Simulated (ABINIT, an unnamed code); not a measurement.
Cl (Cmce), treated twice.

```xyz
4
Lattice="3.1450 -2.2500 0.0000 3.1450 2.2500 0.0000 0.0000 0.0000 8.2100" Properties=species:S:1:pos:R:3 pbc="T T T"
Cl    3.1450   -1.6650    0.8210
Cl    3.1450   -0.5850    4.9260
Cl    3.1450    1.6650    7.3890
Cl    3.1450    0.5850    3.2840
```

The cell and positions come from the Crystallography Open Database and are kept as given unless a step says otherwise.

The first (ABINIT, G0W0 on PBE, norm-conserving files, 4×4×2 mesh, 318 bands, screening to 176.9 eV, Godby-Needs plasmon pole) moved the gap on the mesh from 2.47 eV to 5.62 eV.

What gap does the second give (ABINIT, G0W0 on PBE, norm-conserving files, 4×4×2 mesh, 318 bands, screening to 176.9 eV, Hybertsen-Louie plasmon pole)?

5.70 eV, that is +0.08 eV from the first. These two treatments agree here; that need not hold for other pole counts or grids.

In the G0W0 run levels were corrected at 2 k points alone, so a gap called «on the mesh» is the least over those, and an edge elsewhere would be missed.

The 4×4×2 mesh is coarse for this cell, which bears on the long-range parts of exchange and screening.

Wall times in the study that this comes from, which may hold more runs than are used here (ABINIT, PBE, Cl, 4 atoms, cutoff 25 Ha), all on 4 MPI ranks of Arm Neoverse V1, shared host:

| run | k-mesh | bands | screening cutoff | frequencies | runs | wall time |
| --- | --- | --- | --- | --- | --- | --- |
| SCF | 6×6×4 | – | – | – | 1 | 31 s |
| states at fixed density | 4×4×2 | 768 | – | – | 1 | 4.9 min |
| screening | 4×4×2 | 318 | 6.5 Ha | plasmon pole | 1 | 11 min |
| G0W0 self-energy | 4×4×2 | 318 | 6.5 Ha | plasmon pole | 2 | 2.5 to 2.7 min each |

Each time is that of one step. Some steps read the files of earlier runs, which need not all be listed here.

[Paths, hosts, dates, memory and timing lines, banners, echoed tables and standing remarks are left out of the program output.]

[Logs are printed without paths, hosts, clocks, repeated set-up lines and the standing remarks that a program may print on its own settings, such as how far it seeks lower states.]

[Runs of the session that timed out or met a known fault of the program may be left out.]

[Hosts, paths, dates, database ids (printed as entryN), source tags and the programs' standing remarks are cut or masked in the printed files.]

[G0W0 gaps are taken among the corrected bands and points alone; a level outside them can change the order at an edge.]

[Where the unnamed code stands beside ABINIT at settings called matched, ABINIT's density can come from a denser mesh and the files from another edition; pairs whose starting gaps differed by over 0.03 eV were left out, so agreement reads better than it is.]
